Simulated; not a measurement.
# Preparing Li2CdCl4 (Imma) as a host crystal, part 3 of 3

Before any defect goes in: Li2CdCl4 (Imma) at rest, and how it screens a charge.

Plane-wave PAW DFT, PBEsol; relaxation of the host's cell and atoms; PAW set soft_1 (the session's first sound run).

So far. Step 3 (Dielectric tensors of the host): The principal values of the electronic dielectric tensor are 3.06, 3.17 and 3.23. The principal values of the static dielectric tensor are 7.09, 7.61 and 7.84.

## 7. Defect free supercell relaxed from displaced atoms

This step: plane-wave PAW DFT, PBEsol; relaxation of the defect-free supercell from random displacements, a test of the host's stability; PAW set soft_1.

File pristine.rattled/input.yaml:

```yaml
crystal:
  lattice:
    - [7.3810725197, 0.0, 0.0]
    - [0.0, 7.6215950669, 0.0]
    - [0.0, 0.0, 10.4702503035]
  atoms:
    - { symbol: Li, position: [0.0, 0.75, 0.1421133858] }
    - { symbol: Li, position: [0.5, 0.25, 0.6421133858] }
    - { symbol: Li, position: [0.25, 0.75, 0.75] }
    - { symbol: Li, position: [0.75, 0.25, 0.25] }
    - { symbol: Li, position: [0.25, 0.25, 0.25] }
    - { symbol: Li, position: [0.75, 0.75, 0.75] }
    - { symbol: Li, position: [0.0, 0.25, 0.8578866142] }
    - { symbol: Li, position: [0.5, 0.75, 0.3578866142] }
    - { symbol: Cd, position: [0.0, 0.0, 0.5] }
    - { symbol: Cd, position: [0.5, 0.5, 0.0] }
    - { symbol: Cd, position: [0.0, 0.5, 0.5] }
    - { symbol: Cd, position: [0.5, 0.0, 0.0] }
    - { symbol: Cl, position: [0.0, 0.0188121904, 0.255167971] }
    - { symbol: Cl, position: [0.5, 0.5188121904, 0.755167971] }
    - { symbol: Cl, position: [0.2531080021, 0.75, 0.9962188889] }
    - { symbol: Cl, position: [0.7531080021, 0.25, 0.4962188889] }
    - { symbol: Cl, position: [0.0, 0.4811878096, 0.255167971] }
    - { symbol: Cl, position: [0.5, 0.9811878096, 0.755167971] }
    - { symbol: Cl, position: [0.2468919979, 0.25, 0.4962188889] }
    - { symbol: Cl, position: [0.7468919979, 0.75, 0.9962188889] }
    - { symbol: Cl, position: [0.2531080021, 0.25, 0.0037811111] }
    - { symbol: Cl, position: [0.7531080021, 0.75, 0.5037811111] }
    - { symbol: Cl, position: [0.0, 0.5188121904, 0.744832029] }
    - { symbol: Cl, position: [0.5, 0.0188121904, 0.244832029] }
    - { symbol: Cl, position: [0.2468919979, 0.75, 0.5037811111] }
    - { symbol: Cl, position: [0.7468919979, 0.25, 0.0037811111] }
    - { symbol: Cl, position: [0.0, 0.9811878096, 0.744832029] }
    - { symbol: Cl, position: [0.5, 0.4811878096, 0.244832029] }
basis:
  ecutwfc: 420
  xc_grid: 2
hamiltonian:
  xc: pbesol
  pseudopotentials: { kind: paw, paw: { folder: soft_1 }, xc_functional: pbe }
kpoints:
  mp_grid: { grid: [1, 1, 1], shift: [0.25, 0.25, 0.25] }
scf:
  occupations: { method: fermi_dirac, width: 0.01 }
  max_iter: 80
output:
  forces: true
relax:
  f_tol: 0.01
  max_steps: 120
  random_displacement: { amplitude: 0.08, seed: 7633 }
checkpoint:
  write: "../pristine.rattled.run"
  compress: false
  write_wavefunctions: false
  write_every: 100000
```

On the command line:

```bash
$ dft run input.yaml --threads 4 --pin off --max-ram 15073MiB --backend cpu --events-out ev --progress --plain --runs-dir out
```

Numbers of over 12 decimals in the logs are rounded to 6 here.

The program printed:

```text
[...]
Crystal: 28 atoms, lattice volume = 589.010 Å³
Basis set: ecut = 420 eV, 11523 PW (Γ), exchange–correlation on 100×108×144 points (8 copies of the dense FFT grid, shifted against one another)
Bands: 136, of which v1, the nominal top of the filled ones, is band 108 counted from 1 (107 counted from 0)
Symmetry: 1 space group operations
k-points: 1
[...]
SCF iter   1: F=—  HF=-51391.902085 eV  |F-HF|=—  |Δ(HF+E_count)|=         —  Δρ=7.72e-2  dr2=4.53e1  ethr=3.10e-3  ⟨swp⟩=8.0  Hψ=615  notcnv=0  defer=6
[...]
SCF iter   9: F=-51375.397699 eV  HF=-51375.397699 eV  |F-HF|=9.11e-8  |Δ(HF+E_count)|=   2.30e-6  Δρ=6.03e-6  dr2=2.25e-7  ethr=1.16e-9  ⟨swp⟩=4.0  Hψ=423  notcnv=0
SCF 1 converged in 9 iterations: F = -51375.397699 eV  dr2 = 2.25e-7
[...]
relax step   1: F+E_penalty+E_count = -51375.39769898 eV  Δ(F+E_penalty+E_count) = +0.000e0 eV  max|allowed force component| = 9.327e-1 eV/Å  Δτ_max = 0.0000 Å  (9 SCF iters, dr2 threshold 2.50e-6 eV, accepted)
[...]
relax step   2: F+E_penalty+E_count = -51375.64391434 eV  Δ(F+E_penalty+E_count) = -2.462e-1 eV  max|allowed force component| = 2.384e-1 eV/Å  Δτ_max = 0.1329 Å  (5 SCF iters, dr2 threshold 5.44e-5 eV, accepted)
relax step   3: F+E_penalty+E_count = -51375.72551160 eV  Δ(F+E_penalty+E_count) = -8.160e-2 eV  max|allowed force component| = 1.593e-2 eV/Å  Δτ_max = 0.1135 Å  (7 SCF iters, dr2 threshold 3.55e-6 eV, accepted)
SCF iter   1: F=—  HF=-51375.727513 eV  |F-HF|=—  |Δ(HF+E_count)|=         —  Δρ=9.34e-4  dr2=4.26e-3  ethr=2.39e-5  ⟨swp⟩=3.0  Hψ=219  notcnv=0  defer=24
[...]
SCF iter   6: F=-51375.726122 eV  HF=-51375.726122 eV  |F-HF|=1.83e-8  |Δ(HF+E_count)|=   5.16e-8  Δρ=2.48e-6  dr2=3.32e-8  ethr=4.63e-11  ⟨swp⟩=5.0  Hψ=476  notcnv=0
SCF 4 converged in 6 iterations: F = -51375.726122 eV  dr2 = 3.32e-8
relax step   4: F+E_penalty+E_count = -51375.72612154 eV  Δ(F+E_penalty+E_count) = -6.099e-4 eV  max|allowed force component| = 5.136e-3 eV/Å  Δτ_max = 0.0134 Å  (6 SCF iters, accepted)
SCF converged after 6 iterations
Free energy (F): -51375.726122 eV
[...]
Internal energy: -51375.726122 eV  (E = F + TS)
E sigma→0 (E₀):  -51375.726122 eV
Fermi energy:    4.759561 eV
[...]
--- Forces (eV/Å), atoms counted from 1 ---
  atom   1  Li     0.00190291    -0.00045672     0.00021923
  atom   2  Li    -0.00043349    -0.00042489    -0.00196913
  atom   3  Li     0.00125513     0.00097724    -0.00162474
  atom   4  Li    -0.00004962     0.00016030     0.00033519
  atom   5  Li    -0.00077169    -0.00081151    -0.00012965
  atom   6  Li    -0.00014495     0.00003393     0.00015122
  atom   7  Li    -0.00075992     0.00072095    -0.00007134
  atom   8  Li    -0.00036578    -0.00043365     0.00020633
  atom   9  Cd     0.00070242    -0.00173859     0.00023114
  atom  10  Cd     0.00064867    -0.00029155     0.00214641
  atom  11  Cd     0.00029978    -0.00060405    -0.00191335
  atom  12  Cd    -0.00023220     0.00140367     0.00174900
  atom  13  Cl    -0.00010507     0.00181784    -0.00002112
  atom  14  Cl     0.00035636     0.00055360    -0.00097548
  atom  15  Cl     0.00198048    -0.00142537    -0.00128567
  atom  16  Cl     0.00139137    -0.00373028     0.00043378
  atom  17  Cl    -0.00048684    -0.00149753    -0.00123733
  atom  18  Cl     0.00079215     0.00051144     0.00018026
  atom  19  Cl    -0.00099636     0.00513619     0.00059440
  atom  20  Cl     0.00055613    -0.00092566    -0.00116152
  atom  21  Cl    -0.00173286    -0.00135716    -0.00110046
  atom  22  Cl    -0.00075512    -0.00447001     0.00229999
  atom  23  Cl     0.00008686     0.00067591     0.00042939
  atom  24  Cl    -0.00012219     0.00195855     0.00058647
  atom  25  Cl    -0.00207705     0.00486671     0.00046842
  atom  26  Cl    -0.00113762     0.00068540    -0.00138857
  atom  27  Cl     0.00048664    -0.00075949     0.00240333
  atom  28  Cl    -0.00028609    -0.00056330     0.00044269
  max |Σ_I F_I| component: 1.19e-5 eV/Å
--- Relaxed structure (4 steps of the walk, 4 accepted, 0 SCFs on fresh bases) ---
  F+E_penalty+E_count = -51375.72612154 eV   max|allowed force component| = 5.136e-3 eV/Å
  atoms:
    - { symbol: Li, position: [0.000246, 0.748064, 0.140788] }
    - { symbol: Li, position: [0.500708, 0.248029, 0.640859] }
    - { symbol: Li, position: [0.250020, 0.748208, 0.748859] }
    - { symbol: Li, position: [0.750590, 0.248368, 0.248570] }
    - { symbol: Li, position: [0.250720, 0.248481, 0.248718] }
    - { symbol: Li, position: [0.750252, 0.748414, 0.748491] }
    - { symbol: Li, position: [0.000412, 0.248517, 0.856624] }
    - { symbol: Li, position: [0.500283, 0.748680, 0.356538] }
    - { symbol: Cd, position: [0.000529, -0.001583, 0.498546] }
    - { symbol: Cd, position: [0.500407, 0.498443, -0.001398] }
    - { symbol: Cd, position: [0.000516, 0.498336, 0.498721] }
    - { symbol: Cd, position: [0.500386, -0.001645, -0.001415] }
    - { symbol: Cl, position: [0.000592, 0.016913, 0.253703] }
    - { symbol: Cl, position: [0.500305, 0.516909, 0.753769] }
    - { symbol: Cl, position: [0.253406, 0.749137, 0.994843] }
    - { symbol: Cl, position: [0.753595, 0.249304, 0.494704] }
    - { symbol: Cl, position: [0.000579, 0.479318, 0.253726] }
    - { symbol: Cl, position: [0.500142, 0.979161, 0.753626] }
    - { symbol: Cl, position: [0.247358, 0.247491, 0.495050] }
    - { symbol: Cl, position: [0.747126, 0.747828, 0.994990] }
    - { symbol: Cl, position: [0.253751, 0.249047, 0.002316] }
    - { symbol: Cl, position: [0.753777, 0.749215, 0.502099] }
    - { symbol: Cl, position: [0.000286, 0.517357, 0.743689] }
    - { symbol: Cl, position: [0.500598, 0.017383, 0.243584] }
    - { symbol: Cl, position: [0.247364, 0.747371, 0.502609] }
    - { symbol: Cl, position: [0.747309, 0.247648, 0.002547] }
    - { symbol: Cl, position: [0.000231, 0.979829, 0.743422] }
    - { symbol: Cl, position: [0.500591, 0.479871, 0.243484] }
```

Wall time 9 s (4 threads of Arm Neoverse V2, shared host); peak memory 0.78 GiB.

The steps of the relaxation:

| step | energy less that of the first step (eV) | largest force component (eV/Å) |
| --- | --- | --- |
| 1 | 0.0000 | 0.9327 |
| 2 | -0.2462 | 0.2384 |
| 3 | -0.3278 | 0.0159 |
| 4 | -0.3284 | 0.0051 |

The relaxed structure:

```xyz
28
Lattice="7.3811 0.0000 0.0000 0.0000 7.6216 0.0000 0.0000 0.0000 10.4703" Properties=species:S:1:pos:R:3 pbc="T T T"
Li    0.0018    5.7014    1.4741
Li    3.6958    1.8904    6.7100
Li    1.8454    5.7025    7.8407
Li    5.5402    1.8930    2.6026
Li    1.8506    1.8938    2.6041
Li    5.5377    5.7041    7.8369
Li    0.0030    1.8941    8.9691
Li    3.6926    5.7061    3.7330
Cd    0.0039   -0.0121    5.2199
Cd    3.6935    3.7989   -0.0146
Cd    0.0038    3.7981    5.2217
Cd    3.6934   -0.0125   -0.0148
Cl    0.0044    0.1289    2.6563
Cl    3.6928    3.9397    7.8922
Cl    1.8704    5.7096   10.4163
Cl    5.5623    1.9001    5.1797
Cl    0.0043    3.6532    2.6566
Cl    3.6916    7.4628    7.8906
Cl    1.8258    1.8863    5.1833
Cl    5.5146    5.6996   10.4178
Cl    1.8730    1.8981    0.0243
Cl    5.5637    5.7102    5.2571
Cl    0.0021    3.9431    7.7866
Cl    3.6949    0.1325    2.5504
Cl    1.8258    5.6962    5.2624
Cl    5.5159    1.8875    0.0267
Cl    0.0017    7.4679    7.7838
Cl    3.6949    3.6574    2.5493
```

The relaxation ends 12 meV an atom lower than the displaced start, with a largest force component of 0.0051 eV/Å.

## 8. Results

```yaml
primitive_cell_vectors_lengths: 7.453, 7.453, 7.453 Å
electronic_dielectric_constant: principal values (3.06, 3.17, 3.23)
static_dielectric_constant: principal values (7.09, 7.61, 7.84)
gap_on_the_k_mesh_of_the_response_run_pbesol: 3.66 eV
supercell_relaxed_in_its_symmetry_less_the_displaced_and_relaxed_one: 0.000 eV
energy_an_atom_at_one_point_at_less_that_on_the_dense_mesh: -0.001 eV
```

**Reading.** Step 7: The energy fell by 0.328 eV from the randomly displaced start; against the sites as typed, Cl25 ends farthest off, by 0.01 Å, once the mean shift is taken out. The displaced cell ends within 0.01 eV of the symmetric one relaxed in its symmetry, so no lower structure shows in this supercell. The k-mesh can miss the band edges, so this gap is an upper bound at this level. All at zero temperature.

[Logs are printed without paths, hosts, clocks, repeated set-up lines and the standing remarks that a program may print on its own settings, such as how far it seeks lower states.]

[Hosts, paths, dates, database ids (printed as entryN), source tags and the programs' standing remarks are cut or masked in the printed files.]

[Runs of the host that timed out are not shown.]

[For some hosts the program warned that the k-mesh of the response run may be too coarse for force constants and the static dielectric constant; such warnings are not always shown.]
